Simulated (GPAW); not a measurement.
# TaC: what the settings do to the optical spectrum

Settings are changed, step by step, from a base run on TaC. The cell comes from an older database entry, whose edges can differ from later determinations, mostly by under a per cent.

Calculated with GPAW 26.7.0; DFT, PBE, plane-wave PAW (GPAW data sets), scalar-relativistic, RPA, optical limit.

Report form: the programs' logs are mostly left out.

The database entry behind the starting cell differs from later determinations by our own check (0.1 to 0.3 % short, probably kX units), so it need not match the best structure at ambient conditions.

## 1. The starting structure

Symmetry: Fm-3m, No. 225, cubic system. Conventional cell: a = 4.446 Å, b = 4.446 Å, c = 4.446 Å, α = 90.00°, β = 90.00°, γ = 90.00°. Nearest to Ta lie 6 C at 2.22 Å. Nearest to C lie 6 Ta at 2.22 Å. Farther neighbours are not listed.

Coordinates:

```
Ta C
1.0
     0.00000    2.22300    2.22300
     2.22300    0.00000    2.22300
     2.22300    2.22300    0.00000
Ta C
1 1
Direct
  0.00000 0.00000 0.00000
  0.50000 0.50000 0.50000
```

## 2. Ground state

The self-consistent density comes first; it also tells whether there is a gap, which decides the occupations and the need for a Drude term.

This step: DFT, PBE, plane-wave PAW (GPAW data sets), scalar-relativistic, ground state (GPAW 26.7.0).

gs.py

```python
from ase import Atoms
from ase.dft.bandgap import bandgap
from gpaw import GPAW, PW, FermiDirac

atoms = Atoms(['Ta', 'C'],
              cell=[[0.000000000000, 2.223000000000, 2.223000000000],
                    [2.223000000000, 0.000000000000, 2.223000000000],
                    [2.223000000000, 2.223000000000, 0.000000000000]],
              scaled_positions=[[0.000000000000, 0.000000000000, 0.000000000000],
                                [0.500000000000, 0.500000000000, 0.500000000000]],
              pbc=[True, True, True])
atoms.calc = GPAW(mode=PW(500), xc='PBE', kpts={'size': (9, 9, 9), 'gamma': True},
                  occupations=FermiDirac(0.05), maxiter=150, txt='gs.txt')
print('energy (eV)', atoms.get_potential_energy())
print('Fermi level (eV)', atoms.calc.get_fermi_level())
print('valence electrons', atoms.calc.get_number_of_electrons())
print('gap (eV)', bandgap(atoms.calc, output=None)[0])
print('direct gap (eV)', bandgap(atoms.calc, direct=True, output=None)[0])
atoms.calc.write('gs.gpw')
```

Run with:

```sh
OMP_NUM_THREADS=1 python gs.py
```

Run time: 7.2 s. Hardware: 1 thread of Arm Neoverse V2, shared host; peak memory 0.14 GiB.

Numbers from this step:

```
energy       : -20.25 eV
Fermi energy : 14.20 eV
electrons    : 17
```

There are states at the Fermi level within the smearing, so the occupations stay smeared and the carriers get a Drude term.

## 3. Bands for the response

The response needs many more empty bands than the density does.

This step: DFT, PBE, plane-wave PAW (GPAW data sets), scalar-relativistic, bands at fixed density (GPAW 26.7.0).

nscf.py

```python
from ase.dft.bandgap import bandgap
from gpaw import GPAW, FermiDirac

calc = GPAW('gs.gpw').fixed_density(kpts={'size': (24, 24, 24), 'gamma': True}, nbands=29, convergence={'bands': 23},
                                    occupations=FermiDirac(0.05), txt='nscf.txt')
print('gap (eV)', bandgap(calc, output=None)[0])
print('direct gap (eV)', bandgap(calc, direct=True, output=None)[0])
print('top band over the Fermi level (eV)', min(calc.get_eigenvalues(kpt=k)[22] for k in range(len(calc.get_ibz_k_points()))) - calc.get_fermi_level())
calc.write('full.gpw', mode='all')
```

Run with:

```sh
OMP_NUM_THREADS=1 python nscf.py
```

Elapsed: 97 s, on 1 thread; peak memory 0.31 GiB.

## 4. Dielectric function, RPA

Transitions between filled and empty bands, summed over the zone, give the optical response, so mesh, band count and broadening shape it.

The induced potential is part of this response.

This step: DFT, PBE, plane-wave PAW (GPAW data sets), scalar-relativistic, RPA, optical limit (GPAW 26.7.0).

df.py

```python
from gpaw.response.df import DielectricFunction

df = DielectricFunction('full.gpw', frequencies={'type': 'nonlinear', 'domega0': 0.03, 'omega2': 8},
                        ecut=50,
                        eta=0.1,
                        nbands=23,
                        rate=0.05,
                        txt='df.txt')
for direction in ['x']:
    df.get_dielectric_function(xc='RPA', direction=direction, filename=f'df_{direction}.csv')
```

Run with:

```sh
OMP_NUM_THREADS=1 python df.py
```

Run time: 26 s. Hardware: 1 thread; peak memory 0.25 GiB.

This step gave:

* main peak of the optical conductivity above 1 eV, first axis: 8.810 eV

The Im ε, E ∥ x has structure finer than the step of the table below, so its rows give means over 0.5 eV, whole bins alone (the curve runs from 0.305 to 15.0 eV). Peaks (eV: height): 4.84: 15.0, 8.83: 10.00, 11.71: 5.63.

Im ε, E ∥ x against photon energy; means over each step:

| photon energy (eV) | Im ε, E ∥ x |
| --- | --- |
| 1.0 | 15.7 |
| 1.5 | 9.21 |
| 2.0 | 7.70 |
| 2.5 | 5.55 |
| 3.0 | 5.50 |
| 3.5 | 6.42 |
| 4.0 | 8.36 |
| 4.5 | 13.4 |
| 5.0 | 13.3 |
| 5.5 | 10.9 |
| 6.0 | 8.96 |
| 6.5 | 8.35 |
| 7.0 | 8.74 |
| 7.5 | 7.17 |
| 8.0 | 6.14 |
| 8.5 | 7.34 |
| 9.0 | 7.70 |
| 9.5 | 4.51 |
| 10.0 | 5.23 |
| 10.5 | 4.77 |
| 11.0 | 3.98 |
| 11.5 | 4.87 |
| 12.0 | 4.92 |
| 12.5 | 3.93 |
| 13.0 | 2.85 |
| 13.5 | 2.36 |
| 14.0 | 1.84 |
| 14.5 | 1.77 |

## 5. Local-field cutoff, 15 eV

The size of the dielectric matrix is changed.

df.py: that of step 4 with these lines changed.

```diff
@@ -3,3 +3,3 @@
 df = DielectricFunction('full.gpw', frequencies={'type': 'nonlinear', 'domega0': 0.03, 'omega2': 8},
-                        ecut=50,
+                        ecut=15,
                         eta=0.1,
```

Run with:

```sh
OMP_NUM_THREADS=1 python df.py
```

Wall time 25 s (1 thread); peak memory 0.24 GiB.

Read-outs, printed or worked out from the files:

| Item | Value |
| --- | --- |
| main peak of the optical conductivity above 1 eV, first axis | 8.805 eV |

The local-field cutoff is low, so local fields may not be converged.

The Im ε has structure finer than the step of the table below, so its rows give means over 0.25 eV, whole bins alone (the curve runs from 0.305 to 15.0 eV). Peaks (eV: height): base run 4.840: 15.0, 8.831: 10.00, 11.710: 5.63; local-field cutoff, 15 eV 4.840: 14.9, 8.831: 9.78, 11.710: 5.54.

The runs together. Table of Im ε by photon energy; means over each step:

| photon energy (eV) | base run | local-field cutoff, 15 eV |
| --- | --- | --- |
| 0.50 | 69.5 | 69.5 |
| 0.75 | 25.4 | 25.4 |
| 1.00 | 14.7 | 14.7 |
| 1.25 | 11.8 | 11.8 |
| 1.50 | 9.00 | 9.00 |
| 1.75 | 8.27 | 8.26 |
| 2.00 | 8.09 | 8.07 |
| 2.25 | 6.01 | 5.98 |
| 2.50 | 5.26 | 5.26 |
| 2.75 | 5.98 | 5.98 |
| 3.00 | 5.34 | 5.35 |
| 3.25 | 5.58 | 5.61 |
| 3.50 | 6.60 | 6.66 |
| 3.75 | 6.63 | 6.69 |
| 4.00 | 8.31 | 8.44 |
| 4.25 | 10.9 | 11.1 |
| 4.50 | 13.7 | 13.9 |
| 4.75 | 14.8 | 14.8 |
| 5.00 | 13.3 | 13.2 |
| 5.25 | 11.8 | 11.6 |
| 5.50 | 10.6 | 10.5 |
| 5.75 | 9.97 | 9.87 |
| 6.00 | 8.81 | 8.72 |
| 6.25 | 8.44 | 8.39 |
| 6.50 | 8.49 | 8.45 |
| 6.75 | 8.32 | 8.28 |
| 7.00 | 8.91 | 8.88 |
| 7.25 | 8.42 | 8.39 |
| 7.50 | 7.10 | 7.11 |
| 7.75 | 6.15 | 6.15 |
| 8.00 | 6.08 | 6.09 |
| 8.25 | 6.42 | 6.40 |
| 8.50 | 6.96 | 6.90 |
| 8.75 | 9.40 | 9.24 |
| 9.00 | 7.73 | 7.48 |
| 9.25 | 5.27 | 5.09 |
| 9.50 | 4.41 | 4.26 |
| 9.75 | 4.40 | 4.25 |
| 10.00 | 5.51 | 5.33 |
| 10.25 | 5.20 | 5.00 |
| 10.50 | 4.76 | 4.56 |
| 10.75 | 4.26 | 4.07 |
| 11.00 | 3.98 | 3.81 |
| 11.25 | 3.97 | 3.84 |
| 11.50 | 4.93 | 4.82 |
| 11.75 | 5.42 | 5.35 |
| 12.00 | 4.86 | 4.92 |
| 12.25 | 4.48 | 4.61 |
| 12.50 | 3.93 | 4.08 |
| 12.75 | 3.35 | 3.52 |
| 13.00 | 2.81 | 2.99 |
| 13.25 | 2.64 | 2.83 |
| 13.50 | 2.40 | 2.59 |
| 13.75 | 1.97 | 2.15 |
| 14.00 | 1.82 | 2.06 |
| 14.25 | 1.81 | 2.08 |
| 14.50 | 1.76 | 2.05 |
| 14.75 | 1.74 | 2.03 |

The conductivity's main peak above 1 eV stays at 8.81 eV, at about the same cost with the bands' step included (this step alone took 25 s, against 26 s).

## 6. Fewer bands

Transitions reach only as high as the empty bands summed, and the bands left out also lower the static response.

df.py: that of step 5 with these lines changed.

```diff
@@ -3,5 +3,5 @@
 df = DielectricFunction('full.gpw', frequencies={'type': 'nonlinear', 'domega0': 0.03, 'omega2': 8},
-                        ecut=15,
+                        ecut=50,
                         eta=0.1,
-                        nbands=23,
+                        nbands=13,
                         rate=0.05,
```

Run with:

```sh
OMP_NUM_THREADS=1 python df.py
```

Wall time 15 s (1 thread); peak memory 0.25 GiB.

Numbers from this step:

```
main peak of the optical conductivity above 1 eV, first axis : 8.808 eV
```

The runs together. The Im ε by photon energy; read off at these points:

| photon energy (eV) | base run | fewer bands |
| --- | --- | --- |
| 0.500 | 63.4 | 63.4 |
| 0.750 | 23.9 | 23.9 |
| 1.000 | 13.9 | 13.9 |
| 1.250 | 11.6 | 11.6 |
| 1.500 | 8.70 | 8.70 |
| 1.750 | 8.18 | 8.17 |
| 2.000 | 8.36 | 8.35 |
| 2.250 | 5.93 | 5.93 |
| 2.500 | 5.01 | 5.01 |
| 2.750 | 6.03 | 6.04 |
| 3.000 | 5.24 | 5.24 |
| 3.250 | 5.53 | 5.53 |
| 3.500 | 6.68 | 6.68 |
| 3.750 | 6.66 | 6.66 |
| 4.000 | 8.40 | 8.39 |
| 4.250 | 10.7 | 10.7 |
| 4.500 | 13.8 | 13.9 |
| 4.750 | 14.7 | 14.8 |
| 4.840 | 15.0 | 15.1 |
| 5.000 | 13.3 | 13.4 |
| 5.250 | 11.8 | 11.8 |
| 5.500 | 10.4 | 10.5 |
| 5.750 | 10.2 | 10.2 |
| 6.000 | 8.76 | 8.79 |
| 6.250 | 8.44 | 8.45 |
| 6.500 | 8.68 | 8.68 |
| 6.750 | 8.16 | 8.15 |
| 7.000 | 8.89 | 8.81 |
| 7.250 | 8.44 | 8.38 |
| 7.500 | 7.08 | 6.98 |
| 7.750 | 6.16 | 6.06 |
| 8.000 | 6.08 | 5.97 |
| 8.250 | 6.47 | 6.33 |
| 8.500 | 6.77 | 6.62 |
| 8.750 | 9.75 | 9.58 |
| 8.831 | 9.99 | 9.80 |
| 9.000 | 7.68 | 7.52 |
| 9.250 | 5.15 | 5.00 |
| 9.500 | 4.31 | 4.10 |
| 9.750 | 4.25 | 3.91 |
| 10.000 | 5.69 | 4.73 |
| 10.250 | 5.17 | 4.18 |
| 10.500 | 4.75 | 3.79 |
| 10.750 | 4.27 | 3.37 |
| 11.000 | 4.02 | 3.31 |
| 11.250 | 3.89 | 3.39 |
| 11.500 | 4.98 | 4.45 |
| 11.710 | 5.63 | 4.99 |
| 11.750 | 5.51 | 4.87 |
| 12.000 | 4.83 | 4.37 |
| 12.250 | 4.50 | 4.01 |
| 12.500 | 3.92 | 3.35 |
| 12.750 | 3.31 | - |
| 13.000 | 2.79 | - |
| 13.250 | 2.63 | - |
| 13.500 | 2.43 | - |
| 13.750 | 1.95 | - |
| 14.000 | 1.82 | - |
| 14.250 | 1.81 | - |
| 14.500 | 1.76 | - |
| 14.750 | 1.75 | - |

The conductivity's main peak above 1 eV stays at 8.81 eV, at about the same cost with the bands' step included (this step alone took 15 s, against 26 s).

## 7. A changed input

In this try the input is made faulty on purpose, to show what that does.

df.py: that of step 6 with these lines changed.

```diff
@@ -3,5 +3,5 @@
 df = DielectricFunction('full.gpw', frequencies={'type': 'nonlinear', 'domega0': 0.03, 'omega2': 8},
-                        ecut=50,
+                        ecut=1,
                         eta=0.1,
-                        nbands=13,
+                        nbands=23,
                         rate=0.05,
```

Run with:

```sh
OMP_NUM_THREADS=1 python df.py
```

The job ended after 26 s (1 thread; peak memory 0.24 GiB).

The run finished. A setting was moved off its sound value on purpose, so it serves as a test and not as the result.

The fault put into the input: a local-field cutoff so low that hardly any G vector is left.

The cure is to go back to the base run's input.

The conductivity's main peak above 1 eV stays at 8.81 eV, at about the same cost with the bands' step included (this step alone took 26 s, against 26 s).

The Im ε has structure finer than the step of the table below, so its rows give means over 0.5 eV, whole bins alone (the curve runs from 0.305 to 15.0 eV). Peaks (eV: height): sound run 4.84: 15.0, 8.83: 10.00, 11.71: 5.63; this run 4.84: 14.9, 8.83: 9.78, 11.71: 5.54.

The runs together. Im ε against photon energy; means over each step:

| photon energy (eV) | sound run | this run |
| --- | --- | --- |
| 1.0 | 15.7 | 15.7 |
| 1.5 | 9.21 | 9.20 |
| 2.0 | 7.70 | 7.68 |
| 2.5 | 5.55 | 5.54 |
| 3.0 | 5.50 | 5.51 |
| 3.5 | 6.42 | 6.47 |
| 4.0 | 8.36 | 8.48 |
| 4.5 | 13.4 | 13.5 |
| 5.0 | 13.3 | 13.2 |
| 5.5 | 10.9 | 10.7 |
| 6.0 | 8.96 | 8.88 |
| 6.5 | 8.35 | 8.31 |
| 7.0 | 8.74 | 8.70 |
| 7.5 | 7.17 | 7.18 |
| 8.0 | 6.14 | 6.14 |
| 8.5 | 7.34 | 7.27 |
| 9.0 | 7.70 | 7.48 |
| 9.5 | 4.51 | 4.36 |
| 10.0 | 5.23 | 5.05 |
| 10.5 | 4.77 | 4.57 |
| 11.0 | 3.98 | 3.82 |
| 11.5 | 4.87 | 4.76 |
| 12.0 | 4.92 | 4.97 |
| 12.5 | 3.93 | 4.08 |
| 13.0 | 2.85 | 3.03 |
| 13.5 | 2.36 | 2.55 |
| 14.0 | 1.84 | 2.07 |
| 14.5 | 1.77 | 2.05 |

## 8. Coarser mesh, 16×16×16

The spectrum is a sum over the zone, so the mesh is the first thing to converge.

This step: DFT, PBE, plane-wave PAW (GPAW data sets), scalar-relativistic, bands at fixed density (GPAW 26.7.0).

nscf.py: that of step 3 with these lines changed.

```diff
@@ -3,3 +3,3 @@
 
-calc = GPAW('gs.gpw').fixed_density(kpts={'size': (24, 24, 24), 'gamma': True}, nbands=29, convergence={'bands': 23},
+calc = GPAW('gs.gpw').fixed_density(kpts={'size': (16, 16, 16), 'gamma': True}, nbands=29, convergence={'bands': 23},
                                     occupations=FermiDirac(0.05), txt='nscf.txt')
```

Run with:

```sh
OMP_NUM_THREADS=1 python nscf.py
```

Wall time 35 s (1 thread); peak memory 0.19 GiB.

## 9. Dielectric function on the coarser mesh, 16×16×16

A change of the response mesh tests the sum over the zone.

This step: DFT, PBE, plane-wave PAW (GPAW data sets), scalar-relativistic, RPA, optical limit (GPAW 26.7.0).

df.py: that of step 7 with these lines changed.

```diff
@@ -3,3 +3,3 @@
 df = DielectricFunction('full.gpw', frequencies={'type': 'nonlinear', 'domega0': 0.03, 'omega2': 8},
-                        ecut=1,
+                        ecut=50,
                         eta=0.1,
```

Run with:

```sh
OMP_NUM_THREADS=1 python df.py
```

It took 10 s on 1 thread; peak memory 0.23 GiB.

The sum runs over mesh points 0.15 Å⁻¹ apart with no interpolation, so peaks are partly noise of the mesh, and the Drude plasma energy, a sum over the Fermi surface, isn't converged.

The Im ε has structure finer than the step of the table below, so its rows give means over 0.25 eV, whole bins alone (the curve runs from 0.305 to 15.0 eV). Peaks (eV: height): base run 4.840: 15.0, 8.831: 10.00, 11.710: 5.63; dielectric function on the coarser mesh, 16×16×16 1.556: 11.4, 4.934: 16.9, 8.831: 10.5.

The runs together. Im ε against photon energy; means over each step:

| photon energy (eV) | base run | dielectric function on the coarser mesh, 16×16×16 |
| --- | --- | --- |
| 0.50 | 69.5 | 36.0 |
| 0.75 | 25.4 | 18.9 |
| 1.00 | 14.7 | 11.7 |
| 1.25 | 11.8 | 8.77 |
| 1.50 | 9.00 | 10.2 |
| 1.75 | 8.27 | 8.36 |
| 2.00 | 8.09 | 5.67 |
| 2.25 | 6.01 | 6.16 |
| 2.50 | 5.26 | 5.81 |
| 2.75 | 5.98 | 5.69 |
| 3.00 | 5.34 | 6.02 |
| 3.25 | 5.58 | 5.18 |
| 3.50 | 6.60 | 6.06 |
| 3.75 | 6.63 | 6.92 |
| 4.00 | 8.31 | 8.32 |
| 4.25 | 10.9 | 10.2 |
| 4.50 | 13.7 | 11.9 |
| 4.75 | 14.8 | 15.4 |
| 5.00 | 13.3 | 15.5 |
| 5.25 | 11.8 | 11.0 |
| 5.50 | 10.6 | 10.0 |
| 5.75 | 9.97 | 9.69 |
| 6.00 | 8.81 | 9.00 |
| 6.25 | 8.44 | 9.09 |
| 6.50 | 8.49 | 8.03 |
| 6.75 | 8.32 | 8.07 |
| 7.00 | 8.91 | 8.67 |
| 7.25 | 8.42 | 9.03 |
| 7.50 | 7.10 | 7.32 |
| 7.75 | 6.15 | 5.77 |
| 8.00 | 6.08 | 5.65 |
| 8.25 | 6.42 | 6.54 |
| 8.50 | 6.96 | 7.20 |
| 8.75 | 9.40 | 9.76 |
| 9.00 | 7.73 | 7.80 |
| 9.25 | 5.27 | 4.65 |
| 9.50 | 4.41 | 4.18 |
| 9.75 | 4.40 | 4.94 |
| 10.00 | 5.51 | 5.30 |
| 10.25 | 5.20 | 5.32 |
| 10.50 | 4.76 | 4.84 |
| 10.75 | 4.26 | 4.11 |
| 11.00 | 3.98 | 4.12 |
| 11.25 | 3.97 | 3.92 |
| 11.50 | 4.93 | 4.84 |
| 11.75 | 5.42 | 5.25 |
| 12.00 | 4.86 | 5.00 |
| 12.25 | 4.48 | 4.57 |
| 12.50 | 3.93 | 3.99 |
| 12.75 | 3.35 | 3.35 |
| 13.00 | 2.81 | 2.66 |
| 13.25 | 2.64 | 2.60 |
| 13.50 | 2.40 | 2.40 |
| 13.75 | 1.97 | 2.10 |
| 14.00 | 1.82 | 1.81 |
| 14.25 | 1.81 | 1.61 |
| 14.50 | 1.76 | 1.93 |
| 14.75 | 1.74 | 1.85 |

## 10. Summary of results

* main peak of the optical conductivity above 1 eV, first axis: 8.81 eV

**Reading.** The conductivity's main peak above 1 eV changes by under 1 % in “local-field cutoff, 15 eV” and “fewer bands”. The carriers' damping of 0.05 eV is typed, not computed; it shapes the response at the lowest energies. Spin-orbit coupling is left out although heavy atoms are present. The sum runs over mesh points, so small or evenly spaced maxima can still be ripples of the mesh. In this version of GPAW the matrix elements of the optical limit are incomplete, which can lower ε − 1 by up to a tenth where first-row anions or d states rule, and shift it by more in d metals. GPAW's carrier term has the form −ωp²/(ω + i·rate)², which damps like twice the rate and fails at low energy, so the curves leave the lowest energies out.

[Machine, clock and banner lines and Python warnings are left out of the logs.]

[Logs are printed without paths, hosts, clocks, repeated set-up lines and the standing remarks that a program may print on its own settings, such as how far it seeks lower states.]

[Hosts, paths, dates, database ids (printed as entryN), source tags and the programs' standing remarks are cut or masked in the printed files.]
